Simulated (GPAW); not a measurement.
# Near-edge structure at the Se K edge of TaSe2 (R3m), part 2 of 4

Aim: the near-edge shape at the Se K edge of TaSe2 (R3m), and what the core hole does to it.

GPAW 26.7.0; X-ray absorption from dipole matrix elements to empty bands, plane-wave PAW LDA.

So far. Step 2 (Ground state of the crystal): The mesh shows no gap, so the system is treated as a metal and the core electron is put at the Fermi level (neutral cell). Step 3 (Spectrum without a core hole, Se atom 2): Main maxima below 30 eV (height): 3.8 eV (1.67), 12.6 eV (1.34) and 26.2 eV (0.91). A K edge sees empty p states; the first features are Se p mixed into the empty d states of the Ta neighbours, and the broad ones above probably into the cations' higher empty bands.

## Step 4: Spectrum without a core hole, Se atom 3

This cheap baseline ignores the attraction of the hole: it shows the absorber's empty states as they are in the ground state. The data set with a hole of occupation 0 only carries the core orbital.

The absorber has 3 Ta at 2.60 Å (pyramidal, site symmetry 3m).

Input file xas.py:

```python
import numpy as np
from ase import Atoms
from ase.parallel import parprint, paropen
from gpaw import GPAW, PW, FermiDirac, Mixer, MixerDif, setup_paths
from gpaw.test import gen
setup_paths.insert(0, '.')
gen('Se', name='nch1s', xcname='LDA', corehole=(1, 0, 0), write_xml=True)
from gpaw.mpi import world
world.barrier()

atoms = Atoms('TaSe2',
    cell=[[1.73590406, 1.00222468, 6.73926787],
     [-1.73590406, 1.00222468, 6.73926787],
     [0, -2.00444936, 6.73926787]],
    scaled_positions=[[0.99993793, 0.99993793, 0.99993793],
     [0.58417106, 0.58417106, 0.58417106],
     [0.74889101, 0.74889101, 0.74889101]],
    pbc=True)
atoms.calc = calc = GPAW(legacy_gpaw=True, mode=PW(430), xc='LDA', setups={2: 'nch1s'},
    kpts={'size': (11, 11, 11), 'gamma': True}, occupations=FermiDirac(0.1),
    charge=0, mixer=Mixer(0.1, 5, 50), maxiter=150,
    convergence={'density': 0.0001}, txt='scf.txt')
energy = atoms.get_potential_energy() + calc.get_reference_energy()
ef = calc.get_fermi_level()
out = dict(energy=energy, fermi=ef, forces=atoms.get_forces().tolist())
parprint(f'all-electron energy {energy:.4f} eV, Fermi level {ef:.4f} eV')
ev = np.array([[calc.get_eigenvalues(k, s) for k in range(len(calc.get_ibz_k_points()))] for s in range(calc.get_number_of_spins())])
out['homo'], out['lumo'], out['counts'] = ev[ev < ef].max(), ev[ev > ef].min(), sorted(set((ev < ef).sum((0, 2)).tolist()))
out['filled'] = (ev[:, 0] < ef).sum(1).tolist()

from ase.units import Ha
from gpaw.xas import dipole_matrix_elements
nb = int(calc.get_number_of_electrons() / 2) + 50
top, nb = nb, nb + 8 + nb // 12
nscf = calc.fixed_density(kpts={'size': (9, 9, 9), 'gamma': True}, nbands=nb,
    convergence={'bands': top, 'eigenstates': 1e-5}, maxiter=60, txt='nscf.txt')
cell = atoms.cell.array
ops = [cell.T @ U.T @ np.linalg.inv(cell.T) for U in nscf.wfs.kd.symmetry.op_scc]
E = np.arange(-25, 34, 0.1)
fwhm = np.interp(E, [4, 25], [2.33, 3.5])
Y, X, zero, highest = 0, 0, 1e9, 1e9
for spin in range(nscf.get_number_of_spins()):
    wfs = nscf.wfs
    A = dipole_matrix_elements(wfs.setups[2])
    eps = np.zeros((wfs.kd.nibzkpts, nb))
    d = np.zeros((3, A.shape[1], wfs.kd.nibzkpts, nb), complex)
    for kpt in wfs.kpt_u:
        if kpt.s == spin and 2 in kpt.P_ani:
            eps[kpt.k] = kpt.eps_n * Ha
            d[:, :, kpt.k] = (kpt.weight * wfs.nspins / 2) ** 0.5 * np.inner(A, kpt.P_ani[2])
    world.sum(eps)
    world.sum(d)
    T = np.einsum('amkn,bmkn->abkn', d, d.conj()).real
    T = sum(np.einsum('ai,ijkn,bj->abkn', R, T, R) for R in ops) / len(ops)
    empty = eps > ef
    zero, highest = min(zero, eps[empty].min()), min(highest, eps[:, top - 1].min())
    lines = [(eps, T, empty)] if spin == 0 else lines + [(eps, T, empty)]
for eps, T, empty in lines:
    f = np.einsum('aakn->akn', T).reshape(3, -1)
    x = eps.ravel() - zero
    w = np.interp(x, E, fwhm) / 2.35482
    g = np.exp(-0.5 * ((E[:, None] - x) / w) ** 2) / (w * (2 * np.pi) ** 0.5)
    Y = Y + (f * empty.ravel()) @ g.T
    X = X + (f * ~empty.ravel()) @ g.T
out.update(E=E.round(2).tolist(), xas=Y.tolist(), xes=X.tolist(), zero=zero, valid=highest - zero, nk=len(eps), nb=nb)
for i in range(0, len(E), 10):
    parprint(f'{E[i]:7.2f}', *(f'{v:10.3e}' for v in Y[:, i]))
import json
with paropen('out.json', 'w') as f:
    json.dump(out, f)
```

Command:

```
$ OMP_NUM_THREADS=1 mpirun -n 4 gpaw python xas.py
```

Numbers of over 12 decimals in the logs are rounded to 6 here.

Log:

```text
Input parameters:
  convergence: {density: 0.0001}
  kpts: {gamma: True,
         size: (11, 11, 11)}
  maxiter: 150
  mixer: {backend: pulay,
          beta: 0.1,
          method: separate,
          nmaxold: 5,
          weight: 50}
  mode: {ecut: 430.0,
         name: pw}
  occupations: {fixmagmom: False,
                name: fermi-dirac,
                width: 0.1}
  setups: {2: nch1s}

Initialize ...

[...]
*p    :     0.755398
*d    :     0.000000
--------------------------------

Diagonalizing with gridspacing h=0.050

state   all-electron     PAW
-------------------------------
4s:      -0.642093    -0.642657
4p:      -0.244602    -0.244988
*d:                    0.040490
*f:                    0.073581
-------------------------------
all-electron energy -555978.3356 eV, Fermi level 6.1515 eV
[...]
32.00  8.335e-08  8.335e-08  9.530e-08
  33.00  8.639e-08  8.639e-08  9.645e-08
[key lines of the parts left out:]
Converged after 18 iterations.
Dipole moment: (0.000000, 0.000000, 18.944696) |e|*Ang
Free energy:    -21.705410
Fermi level: 6.15148
```

The job ended after 5.6 min (4 MPI ranks of Arm Neoverse V2, shared host; peak memory 0.56 GiB; 22 min of CPU time).

The Se K spectrum, Se atom 3, no core hole (energy from the lowest empty level; intensity scaled to a mean of 1 over the first 20 eV; polarised curves are means over the symmetry-equivalent atoms):

```
E (eV)  isotropic  ε ⊥ c  ε ∥ c
  -2.0       0.01   0.01   0.02
  -1.4       0.04   0.04   0.05
  -0.8       0.10   0.10   0.11
  -0.2       0.17   0.16   0.19
   0.4       0.23   0.22   0.24
   1.0       0.31   0.34   0.27
   1.6       0.53   0.62   0.34
   2.2       0.92   1.11   0.54
   2.8       1.36   1.62   0.83
   3.4       1.63   1.89   1.11
   4.0       1.65   1.85   1.24
   4.6       1.45   1.56   1.23
   5.2       1.16   1.18   1.12
   5.8       0.90   0.85   1.01
   6.4       0.76   0.66   0.96
   7.0       0.74   0.60   1.01
   7.6       0.82   0.65   1.15
   8.2       0.95   0.76   1.34
   8.8       1.09   0.89   1.48
   9.4       1.18   1.02   1.48
  10.0       1.20   1.13   1.35
  10.6       1.20   1.22   1.16
  11.2       1.20   1.28   1.04
  11.8       1.22   1.33   1.01
  12.4       1.25   1.35   1.05
  13.0       1.24   1.33   1.08
  13.6       1.19   1.25   1.08
  14.2       1.11   1.14   1.05
  14.8       1.01   1.01   1.00
  15.4       0.92   0.91   0.94
  16.0       0.86   0.85   0.88
  16.6       0.82   0.82   0.83
  17.2       0.81   0.82   0.80
  17.8       0.82   0.83   0.79
  18.4       0.83   0.84   0.79
  19.0       0.83   0.85   0.79
  19.6       0.82   0.84   0.79
  20.2       0.81   0.83   0.79
  20.8       0.80   0.81   0.78
  21.4       0.79   0.79   0.78
  22.0       0.78   0.78   0.78
  22.6       0.77   0.77   0.78
  23.2       0.78   0.77   0.78
  23.8       0.79   0.79   0.79
  24.4       0.81   0.81   0.81
  25.0       0.84   0.84   0.84
  25.6       0.87   0.87   0.87
  26.2       0.89   0.88   0.89
  26.8       0.90   0.89   0.91
  27.4       0.90   0.90   0.92
  28.0       0.91   0.90   0.92
  28.6       0.91   0.90   0.93
  29.2       0.91   0.90   0.93
  29.8       0.90   0.88   0.93
  30.4       0.88   0.86   0.93
  31.0       0.87   0.83   0.93
  31.6       0.86   0.82   0.94
```

Main maxima below 30 eV (height): 3.8 eV (1.67), 12.6 eV (1.25) and 28.6 eV (0.91). 

The same matrix elements for filled bands give the Se K emission of Se atom 3 (ground-state approximation; energy from the lowest empty level, largest value 1):

```
E (eV)  emission
-24.00      0.00
-23.25      0.00
-22.50      0.00
-21.75      0.00
-21.00      0.00
-20.25      0.00
-19.50      0.00
-18.75      0.00
-18.00      0.00
-17.25      0.00
-16.50      0.00
-15.75      0.00
-15.00      0.00
-14.25      0.00
-13.50      0.01
-12.75      0.01
-12.00      0.01
-11.25      0.00
-10.50      0.00
 -9.75      0.00
 -9.00      0.00
 -8.25      0.00
 -7.50      0.01
 -6.75      0.06
 -6.00      0.17
 -5.25      0.38
 -4.50      0.59
 -3.75      0.76
 -3.00      0.89
 -2.25      0.99
 -1.50      0.95
 -0.75      0.70
  0.00      0.36
  0.75      0.13
  1.50      0.03
  2.25      0.01
  3.00      0.00
```

Emission maxima: -2.0 eV (1.00).

## Step 5: Reference energy of the supercell

The photon energy needs a difference of total energies, so the cell and mesh of the coming hole run are first run without a hole.

Input file scf.py:

```python
import numpy as np
from ase import Atoms
from ase.parallel import parprint, paropen
from gpaw import GPAW, PW, FermiDirac, Mixer, MixerDif, setup_paths
from gpaw.test import gen
setup_paths.insert(0, '.')
gen('Se', name='nch1s', xcname='LDA', corehole=(1, 0, 0), write_xml=True)
from gpaw.mpi import world
world.barrier()

atoms = Atoms('Ta4Se8',
    cell=[[-3.47180812, 6.01334807, 0],
     [-3.47180812, -6.01334807, 0],
     [0, 4.00889871, 6.73926787]],
    scaled_positions=[[0.00006207, 0.99993793, 0.99981379],
     [0.00006207, 0.49993793, 0.99981379],
     [0.50006207, 0.49993793, 0.99981379],
     [0.50006207, 0.99993793, 0.99981379],
     [0.41582894, 0.58417106, 0.75251318],
     [0.41582894, 0.08417106, 0.75251318],
     [0.91582894, 0.08417106, 0.75251318],
     [0.91582894, 0.58417106, 0.75251318],
     [0.25110899, 0.74889101, 0.24667303],
     [0.25110899, 0.24889101, 0.24667303],
     [0.75110899, 0.24889101, 0.24667303],
     [0.75110899, 0.74889101, 0.24667303]],
    pbc=True)
atoms.calc = calc = GPAW(legacy_gpaw=True, mode=PW(430), xc='LDA', setups={4: 'nch1s'},
    kpts={'size': (4, 4, 4), 'gamma': True}, occupations=FermiDirac(0.1),
    charge=0, mixer=Mixer(0.1, 5, 50), maxiter=150,
    convergence={'density': 0.0001}, txt='scf.txt')
energy = atoms.get_potential_energy() + calc.get_reference_energy()
ef = calc.get_fermi_level()
out = dict(energy=energy, fermi=ef, forces=atoms.get_forces().tolist())
parprint(f'all-electron energy {energy:.4f} eV, Fermi level {ef:.4f} eV')
ev = np.array([[calc.get_eigenvalues(k, s) for k in range(len(calc.get_ibz_k_points()))] for s in range(calc.get_number_of_spins())])
out['homo'], out['lumo'], out['counts'] = ev[ev < ef].max(), ev[ev > ef].min(), sorted(set((ev < ef).sum((0, 2)).tolist()))
out['filled'] = (ev[:, 0] < ef).sum(1).tolist()
import json
with paropen('out.json', 'w') as f:
    json.dump(out, f)
```

Command:

```
$ OMP_NUM_THREADS=1 mpirun -n 4 gpaw python scf.py
```

Log:

```text
Input parameters:
  convergence: {density: 0.0001}
  kpts: {gamma: True,
         size: (4, 4, 4)}
  maxiter: 150
  mixer: {backend: pulay,
          beta: 0.1,
          method: separate,
          nmaxold: 5,
          weight: 50}
  mode: {ecut: 430.0,
         name: pw}
  occupations: {fixmagmom: False,
                name: fermi-dirac,
                width: 0.1}
  setups: {4: nch1s}

Initialize ...

[...]
4s(2) :    -0.642093     1.095786
*s    :     0.357907
4p(4) :    -0.244602     1.027373
*p    :     0.755398
*d    :     0.000000
--------------------------------

Diagonalizing with gridspacing h=0.050

state   all-electron     PAW
-------------------------------
4s:      -0.642093    -0.642657
4p:      -0.244602    -0.244988
*d:                    0.040490
*f:                    0.073581
-------------------------------
all-electron energy -2223913.3238 eV, Fermi level 6.1536 eV
[key lines of the parts left out:]
Converged after 17 iterations.
Dipole moment: (-0.000000, 36.710911, 0.197023) |e|*Ang
Free energy:    -86.812083
Fermi level: 6.15358
```

Run time: 63 s. Hardware: 4 MPI ranks; peak memory 0.33 GiB.

Reference energy: -2223913.324 eV with the cores included.

(Part 2 of 4 ends here.)

[Banner, clock and machine lines of the logs are left out without a mark of their own.]

[Logs are printed without paths, hosts, clocks, repeated set-up lines and the standing remarks that a program may print on its own settings, such as how far it seeks lower states.]

[Hosts, paths, dates, database ids (printed as entryN), source tags and the programs' standing remarks are cut or masked in the printed files.]

[Lists of maxima count a maximum above −3 eV only where it reaches 4 % of the highest in the window and stands out from its surroundings by 2 % of it (1.5 % where it reaches 55 %); shoulders and weaker maxima are passed over, and of the rest the first, up to two pre-edge ones and the few strongest are named.]
